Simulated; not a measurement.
# SiC (Moissanite 3C): the band gap under zero-point and thermal motion, part 3 of 6

Aim: by how much do lattice vibrations shift the gap of SiC (Moissanite 3C) at 0 K and on heating?

DFT PBE, scalar-relativistic, plane waves, PAW.

So far, gap on the ground-state mesh (eV): step 2 (run at the given cell) 1.36; step 3 (curvature at the band edges) 1.36; step 6 (frozen phonon, amplitude 0.14626 amu½ Å) 1.12.

**9. Phonons, q mesh 3×3×3**

This step: DFT PBE, scalar-relativistic, plane waves, PAW.

input.yaml reads:

```yaml
crystal:
  lattice:
    - [0.0, 2.179, 2.179]
    - [2.179, 0.0, 2.179]
    - [2.179, 2.179, 0.0]
  atoms:
    - { symbol: Si, position: [0.0, 0.0, 0.0] }
    - { symbol: C, position: [0.75, 0.75, 0.75] }
kpoints:
  mp_grid: { grid: [12, 12, 12] }
hamiltonian:
  xc: pbe
scf:
  occupations: { method: fixed }
output:
  eigenvalues: true
phonons:
  method: dfpt
  qmesh: [3, 3, 3]
  temperatures: { t_max: 1000, t_step: 50 }
  qpath:
    path:
      - [[0.0, 0.0, 0.0], [-0.5, -0.5, 0.0], [-0.375, -0.375, 0.25]]
      - [[-0.375, 0.0, 0.375], [0.0, 0.0, 0.0], [0.0, 0.0, 0.5], [-0.5, -0.25, 0.25], [-0.5, -0.5, 0.0]]
    npoints: 10
```

Launch:

```
$ dft run input.yaml --threads 4 --pin off --max-ram 16384MiB --backend cpu --events-out ev --progress --plain --runs-dir out
```

Numbers of over 12 decimals in the logs are rounded to 6 here.

The program printed:

```text
Warning: phonons: the dynamical matrix that this run interpolates holds no multipole term above the dipole-dipole one, and a site of this crystal is no centre of inversion, so its interpolated transverse optical and acoustic branches and sound speeds can stay off near Gamma, and the density of states and the thermodynamics with them. What a run solves at a wave vector of phonons.qpoints, Gamma apart, where the deck admits one, is free of this, and under fd what a larger phonons.supercell samples
[...]
Crystal: 2 atoms, lattice volume = 20.692 Å³
Basis set: ecut = 420 eV, 411 PW (Γ), exchange–correlation on 48×48×48 points (8 copies of the dense FFT grid, shifted against one another)
Bands: 8, of which v1, the nominal top of the filled ones, is band 4 counted from 1 (3 counted from 0)
Symmetry: 24 space group operations
k-points: 72 of 1728 (time reversal used)
[...]
SCF iter   1: F=—  HF=-887.157143 eV  |F-HF|=—  |Δ(HF+E_count)|=         —  Δρ=2.27e-3  dr2=1.09e-3  ethr=1.77e-3  ⟨swp⟩=4.7  Hψ=4050  notcnv=0  defer=116
[...]
SCF iter   7: F=-887.157116 eV  HF=-887.157116 eV  |F-HF|=7.96e-13  |Δ(HF+E_count)|=  4.13e-11  Δρ=3.00e-8  dr2=8.72e-14  ethr=1.00e-12  ⟨swp⟩=6.1  Hψ=3038  notcnv=0
SCF 1 converged in 7 iterations: F = -887.157116 eV  dr2 = 8.72e-14
[...]
k-points: 280 of 1728 (irreducible under 4 space group operations, time reversal used)
[...]
SCF iter   3: F=-887.157116 eV  HF=-887.157116 eV  |F-HF|=1.36e-12  |Δ(HF+E_count)|=  1.25e-12  Δρ=1.03e-7  dr2=2.04e-12  ethr=1.00e-12  ⟨swp⟩=1.0  Hψ=5600  notcnv=0
SCF 2 converged in 3 iterations: F = -887.157116 eV  dr2 = 2.04e-12
[...]
SCF converged after 7 iterations
Free energy (F): -887.157116 eV
[...]
Internal energy: -887.157116 eV  (E = F + TS)
E sigma→0 (E₀):  -887.157116 eV
Fermi energy:    9.479456 eV
[...]
--- Band table (eV; the first three rows and the last of 72) ---
[...]
--- Phonons (Γ-DFPT): 2 representative perturbations + reference (Σ response iterations 6) ---
  ASR residual: 7.262e-6 → 0.000e0 eV/Å²; symmetrization residual: 3.211e-7 eV/Å²
  ASR residual per site (eV/Å²): 7.26e-6 1.48e-6
  Γ frequencies (cm⁻¹): 0.00 0.00 0.00 787.98 787.98 787.98
  Unit cell's response to a homogeneous field, on a k mesh of 12×12×12: 1 representative field direction (Σ response iterations 7)
  ε∞ (high-frequency dielectric tensor):
        6.955456     0.000000     0.000000
        0.000000     6.955456     0.000000
        0.000000    -0.000000     6.955456
  ε⁰ (static dielectric tensor): not given — the deck does not say what the cell's rigid motions are, and on a molecule in a box or a wire the rigid rotations would enter the sum over the modes at Γ. For a crystal or a slab, whose only rigid motions are the translations, set phonons.rigid_motions: translations.
  Born effective charges Z* (e; rows j = field, columns β = displacement):
    site 0:
         2.71363   -0.00000    0.00000
         0.00000    2.71363    0.00000
         0.00000   -0.00000    2.71363
    site 1:
        -2.71363    0.00000   -0.00000
        -0.00000   -2.71363   -0.00000
        -0.00000    0.00000   -2.71363
  Z* charge neutrality: 5.219e-6 e pre-enforcement
  k-mesh period / interband length: 37.0 Å / 2.11 Å = 17.55 at k = (0.0000, -0.5000, -0.5000), direct gap 4.546 eV — 14 or more, which is no proof of convergence
  optical modes at Γ without the LO–TO term, one row a degenerate level:
      ω (cm⁻¹)  modes    IR ((D/Å)²/amu)
        787.98      3            60.5806
  optical modes at Γ + LO–TO along q̂ = [1.0000, 0.0000, 0.0000]:
      ω (cm⁻¹)  modes    IR ((D/Å)²/amu)
        787.98      2            40.3871
        959.26      1            20.1935
  optical modes at Γ + LO–TO along q̂ = [0.0000, 1.0000, 0.0000]:
      ω (cm⁻¹)  modes    IR ((D/Å)²/amu)
        787.98      2            40.3871
        959.26      1            20.1935
  optical modes at Γ + LO–TO along q̂ = [0.0000, 0.0000, 1.0000]:
      ω (cm⁻¹)  modes    IR ((D/Å)²/amu)
        787.98      2            40.3871
        959.26      1            20.1935
--- Phonons (arbitrary-q DFPT): 4 irreducible q on the 3×3×3 mesh ---
  q = [0.0000, 0.0000, 0.0000] (star 1, of the zone-centre solve; hermiticity 3.34e-8, symmetrization 4.42e-15): -0.00 0.00 0.00 787.98 787.98 787.98
  q = [0.0000, 0.0000, 0.3333] (star 8, 2 solved perturbations on 936 of 1728 k-point pairs; hermiticity 1.31e-8, symmetrization 7.42e-15): 230.33 230.33 504.86 767.99 767.99 877.63
  q = [0.0000, 0.3333, 0.3333] (star 6, 4 solved perturbations in 1608 linear systems a pass and spin channel, the states on 510 of 1728 k-point pairs; hermiticity 1.14e-8, symmetrization 4.25e-15): 322.00 322.00 507.59 764.77 764.77 879.95
[...]
sum rule: each row above includes the acoustic sum rule's correction from the zone centre's row sums; it moved no ω² by more than (0.27 cm⁻¹)²
  mesh force constants: q→R imaginary residual 0.00e0; ASR residual 7.262e-6 → 0.000e0 eV/Å²; symmetrization residual 1.066e-14 eV/Å²
  interpolated dispersion: 63 rows × 6 modes
  density of states and harmonic sums: on the 24×24×24 q-mesh, interpolated from the force constants of a 3×3×3 supercell (with the dipole–dipole term)
  largest difference from the sums on the solved wave vectors: F 1.40e-2 eV, S 2.37e-5 and C_V 9.41e-6 eV/K
  zero-point energy: 0.219251 eV/cell   skipped modes (ω ≤ 0): 3   left out of the sums: 3.62e-5 of the cell's modes: C_V's classical limit lies that fraction below 3 k_B per atom; for a crystal, a wire or a layer, F and S can be off by more, and a phonons.interpolated_qmesh denser along its periods is the remedy for the sampling
```

Elapsed: 27 s, on 4 threads of Arm Neoverse V1, shared host; peak memory 0.66 GiB.

This step gave:

* free energy: -887.1571 eV
* energy per atom: -443.5786 eV
* ε static absent: rigid_motions_undeclared
* lowest on path: 0 cm⁻¹
* zero point energy: 0.2193 eV/cell
* unstable on mesh: no
* share imaginary: 0
* highest frequency: 957.2 cm⁻¹
* mean frequency: 589.5 cm⁻¹
* phonon gap: 617.3, 744.4 cm⁻¹, widest gap in the spectrum
* Debye temperature moment2: 1173 K, from the second moment of the spectrum
* log mean frequency: 536.2 cm⁻¹
* gap on the ground-state mesh: 1.360 eV
* direct gap on the ground-state mesh: 4.546 eV

LO-TO term included. Phonon branches along the path, in cm⁻¹:

| point | branch 1 | branch 2 | branch 3 | branch 4 | branch 5 | branch 6 |
| --- | --- | --- | --- | --- | --- | --- |
| Γ | 0 | 0 | 0 | 788 | 788 | 959 |
| halfway | 266 | 266 | 400 | 771 | 771 | 908 |
| X | 366 | 366 | 620 | 761 | 761 | 840 |
| halfway | 362 | 390 | 603 | 758 | 760 | 842 |
| U | 349 | 439 | 563 | 754 | 754 | 848 |
| jump to K | 349 | 439 | 563 | 754 | 754 | 848 |
| halfway | 214 | 311 | 424 | 768 | 784 | 884 |
| Γ | 0 | 0 | 0 | 788 | 788 | 959 |
| halfway | 188 | 188 | 404 | 775 | 775 | 909 |
| L | 266 | 266 | 603 | 761 | 761 | 835 |
| halfway | 319 | 388 | 561 | 757 | 758 | 844 |
| W | 392 | 433 | 547 | 744 | 767 | 844 |
| halfway | 379 | 394 | 589 | 753 | 764 | 842 |
| X | 366 | 366 | 620 | 761 | 761 | 840 |

The phonon branches as a text plot (rows in cm⁻¹):

```
    939 |******                   **********
    899 |      **               **          **
    859 |        ***************              ***    ************
    819 |                                        ****
    779 |***************    **************************  *********
    739 |              ********                     ************
    699 |
    660 |
    620 |           ****                         **            **
    580 |         **    ***                    **  ****     ***
    540 |        *         **                 *        *****
    500 |                    **
    460 |       *          **  *             *
    420 |               ***  ** *           *          *******
    380 |      *    ****       * *                    *  ********
    340 |    **  ***    ****               *        ** **
    300 |       *           *** * **               ****
    260 |   *  *               * *        *    *****
    220 |    **                 *            **
    180 |  **                    ****    *  *
    140 |                         ***     **
    100 | **                        **  **
     60 | *                          *  *
     20 |*                            **
         Γ           X  U|K            Γ         L        W     X
```

The phonon density of states has structure finer than the step of the table below, so its rows give means over 50 cm⁻¹, whole bins alone (the curve runs from 5 to 955 cm⁻¹). Peaks (cm⁻¹: height): 365.0: 0.0130, 545.0: 0.0146, 765.0: 0.0808, 845.0: 0.0473.

Tetrahedra on 24 24 24, mean over bins of 10 cm⁻¹. Phonon density of states against wavenumber; means over each step:

| wavenumber (cm⁻¹) | phonon density of states (1/cm⁻¹/cell) |
| --- | --- |
| 50 | 1.3e-4 |
| 100 | 5.3e-4 |
| 150 | 0.00130 |
| 200 | 0.00268 |
| 250 | 0.00601 |
| 300 | 0.0101 |
| 350 | 0.0121 |
| 400 | 0.00749 |
| 450 | 0.00432 |
| 500 | 0.00360 |
| 550 | 0.00969 |
| 600 | 0.00214 |
| 650 | 0 |
| 700 | 0 |
| 750 | 0.0332 |
| 800 | 0.00677 |
| 850 | 0.0152 |
| 900 | 0.00378 |

**10. The crystal at rest, 54 atoms**

System of this step: SiC (Moissanite 3C). The cell holds 54 atoms: 27 Si and 27 C. Cell: a = 9.245 Å, b = 9.245 Å, c = 9.245 Å, α = 60.0°, β = 60.0°, γ = 60.0°. It derives from SiC, repeated 3×3×3.

input.yaml reads:

```yaml
crystal:
  lattice:
    - [0.0, 6.537, 6.537]
    - [6.537, 0.0, 6.537]
    - [6.537, 6.537, 0.0]
  atoms:
    - { symbol: Si, position: [0.0, 0.0, 0.0] }
    - { symbol: Si, position: [0.3333333333, 0.0, 0.0] }
    - { symbol: Si, position: [0.6666666667, 0.0, 0.0] }
    - { symbol: Si, position: [0.0, 0.3333333333, 0.0] }
    - { symbol: Si, position: [0.3333333333, 0.3333333333, 0.0] }
    - { symbol: Si, position: [0.6666666667, 0.3333333333, 0.0] }
    - { symbol: Si, position: [0.0, 0.6666666667, 0.0] }
    - { symbol: Si, position: [0.3333333333, 0.6666666667, 0.0] }
    - { symbol: Si, position: [0.6666666667, 0.6666666667, 0.0] }
    - { symbol: Si, position: [0.0, 0.0, 0.3333333333] }
    - { symbol: Si, position: [0.3333333333, 0.0, 0.3333333333] }
    - { symbol: Si, position: [0.6666666667, 0.0, 0.3333333333] }
    - { symbol: Si, position: [0.0, 0.3333333333, 0.3333333333] }
    - { symbol: Si, position: [0.3333333333, 0.3333333333, 0.3333333333] }
    - { symbol: Si, position: [0.6666666667, 0.3333333333, 0.3333333333] }
    - { symbol: Si, position: [0.0, 0.6666666667, 0.3333333333] }
    - { symbol: Si, position: [0.3333333333, 0.6666666667, 0.3333333333] }
    - { symbol: Si, position: [0.6666666667, 0.6666666667, 0.3333333333] }
    - { symbol: Si, position: [0.0, 0.0, 0.6666666667] }
    - { symbol: Si, position: [0.3333333333, 0.0, 0.6666666667] }
    - { symbol: Si, position: [0.6666666667, 0.0, 0.6666666667] }
    - { symbol: Si, position: [0.0, 0.3333333333, 0.6666666667] }
    - { symbol: Si, position: [0.3333333333, 0.3333333333, 0.6666666667] }
    - { symbol: Si, position: [0.6666666667, 0.3333333333, 0.6666666667] }
    - { symbol: Si, position: [0.0, 0.6666666667, 0.6666666667] }
    - { symbol: Si, position: [0.3333333333, 0.6666666667, 0.6666666667] }
    - { symbol: Si, position: [0.6666666667, 0.6666666667, 0.6666666667] }
    - { symbol: C, position: [0.25, 0.25, 0.25] }
    - { symbol: C, position: [0.5833333333, 0.25, 0.25] }
    - { symbol: C, position: [0.9166666667, 0.25, 0.25] }
    - { symbol: C, position: [0.25, 0.5833333333, 0.25] }
    - { symbol: C, position: [0.5833333333, 0.5833333333, 0.25] }
    - { symbol: C, position: [0.9166666667, 0.5833333333, 0.25] }
    - { symbol: C, position: [0.25, 0.9166666667, 0.25] }
    - { symbol: C, position: [0.5833333333, 0.9166666667, 0.25] }
    - { symbol: C, position: [0.9166666667, 0.9166666667, 0.25] }
    - { symbol: C, position: [0.25, 0.25, 0.5833333333] }
    - { symbol: C, position: [0.5833333333, 0.25, 0.5833333333] }
    - { symbol: C, position: [0.9166666667, 0.25, 0.5833333333] }
    - { symbol: C, position: [0.25, 0.5833333333, 0.5833333333] }
    - { symbol: C, position: [0.5833333333, 0.5833333333, 0.5833333333] }
    - { symbol: C, position: [0.9166666667, 0.5833333333, 0.5833333333] }
    - { symbol: C, position: [0.25, 0.9166666667, 0.5833333333] }
    - { symbol: C, position: [0.5833333333, 0.9166666667, 0.5833333333] }
    - { symbol: C, position: [0.9166666667, 0.9166666667, 0.5833333333] }
    - { symbol: C, position: [0.25, 0.25, 0.9166666667] }
    - { symbol: C, position: [0.5833333333, 0.25, 0.9166666667] }
    - { symbol: C, position: [0.9166666667, 0.25, 0.9166666667] }
    - { symbol: C, position: [0.25, 0.5833333333, 0.9166666667] }
    - { symbol: C, position: [0.5833333333, 0.5833333333, 0.9166666667] }
    - { symbol: C, position: [0.9166666667, 0.5833333333, 0.9166666667] }
    - { symbol: C, position: [0.25, 0.9166666667, 0.9166666667] }
    - { symbol: C, position: [0.5833333333, 0.9166666667, 0.9166666667] }
    - { symbol: C, position: [0.9166666667, 0.9166666667, 0.9166666667] }
kpoints:
  mp_grid: { grid: [2, 2, 2] }
hamiltonian:
  xc: pbe
scf:
  occupations: { method: gaussian, width: 0.01 }
  n_extra_bands: 13
output:
  stress: true
  eigenvalues: true
  eigenstates:
    kpoints: [[0.0, 0.0, 0.0], [0.0, 0.5, 0.5], [0.5, 0.0, 0.5], [0.5, 0.5, 0.0]]
```

The program printed:

```text
[...]
Crystal: 54 atoms, lattice volume = 558.683 Å³
Basis set: ecut = 420 eV, 10969 PW (Γ)
Bands: 121, of which v1, the nominal top of the filled ones, is band 108 counted from 1 (107 counted from 0)
Symmetry: 648 space group operations
[...]
k-points: 3 of 8
[...]
-0.000000       3.312449       0.000000
        0.000000      -0.000000       3.312449
  P = ⅓ Tr σ = 3.3124 GPa (33.124 kbar)
--- Band table (eV) ---
  k-point 0: bands = [... 104 lower, 8.6428, 9.4872, 9.4872, 9.4872, 12.1207, 12.1207, 12.1207, 12.1207, ... 9 higher]
  k-point 1: bands = [... 104 lower, 9.1573, 9.1573, 9.1573, 9.1573, 12.2121, 12.2121, 12.2121, 12.2121, ... 9 higher]
  k-point 2: bands = [... 104 lower, 9.1100, 9.1100, 9.1100, 9.1100, 10.8406, 13.4762, 13.4762, 13.4762, ... 9 higher]
[key lines of the parts left out:]
SCF converged after 6 iterations
Free energy (F): -23952.956087 eV
Fermi energy:    10.163863 eV
```

It took 21 s on 4 threads; peak memory 1.9 GiB.

From the run's Fermi level; bands 1 to 108 are filled. Levels at the listed points:

| k1 | k2 | k3 | band 106 (eV) | band 107 (eV) | band 108 (eV) | band 109 (eV) | band 110 (eV) | band 111 (eV) |
| --- | --- | --- | --- | --- | --- | --- | --- | --- |
| 0 | 0 | 0 | -0.6767 | -0.6767 | -0.6767 | 1.957 | 1.957 | 1.957 |
| 0 | 0.5 | 0.5 | -1.054 | -1.054 | -1.054 | 0.6767 | 3.312 | 3.312 |
| 0.5 | 0 | 0.5 | -1.054 | -1.054 | -1.054 | 0.6767 | 3.312 | 3.312 |
| 0.5 | 0.5 | 0 | -1.054 | -1.054 | -1.054 | 0.6767 | 3.312 | 3.312 |

The run ends at a pressure of 3.31 GPa.

(Part 3 of 6 ends here.)

[Launcher and loader lines and one remark on files are left out of these logs.]

[Logs are printed without paths, hosts, clocks, repeated set-up lines and the standing remarks that a program may print on its own settings, such as how far it seeks lower states.]

[Hosts, paths, dates, database ids (printed as entryN), source tags and the programs' standing remarks are cut or masked in the printed files.]
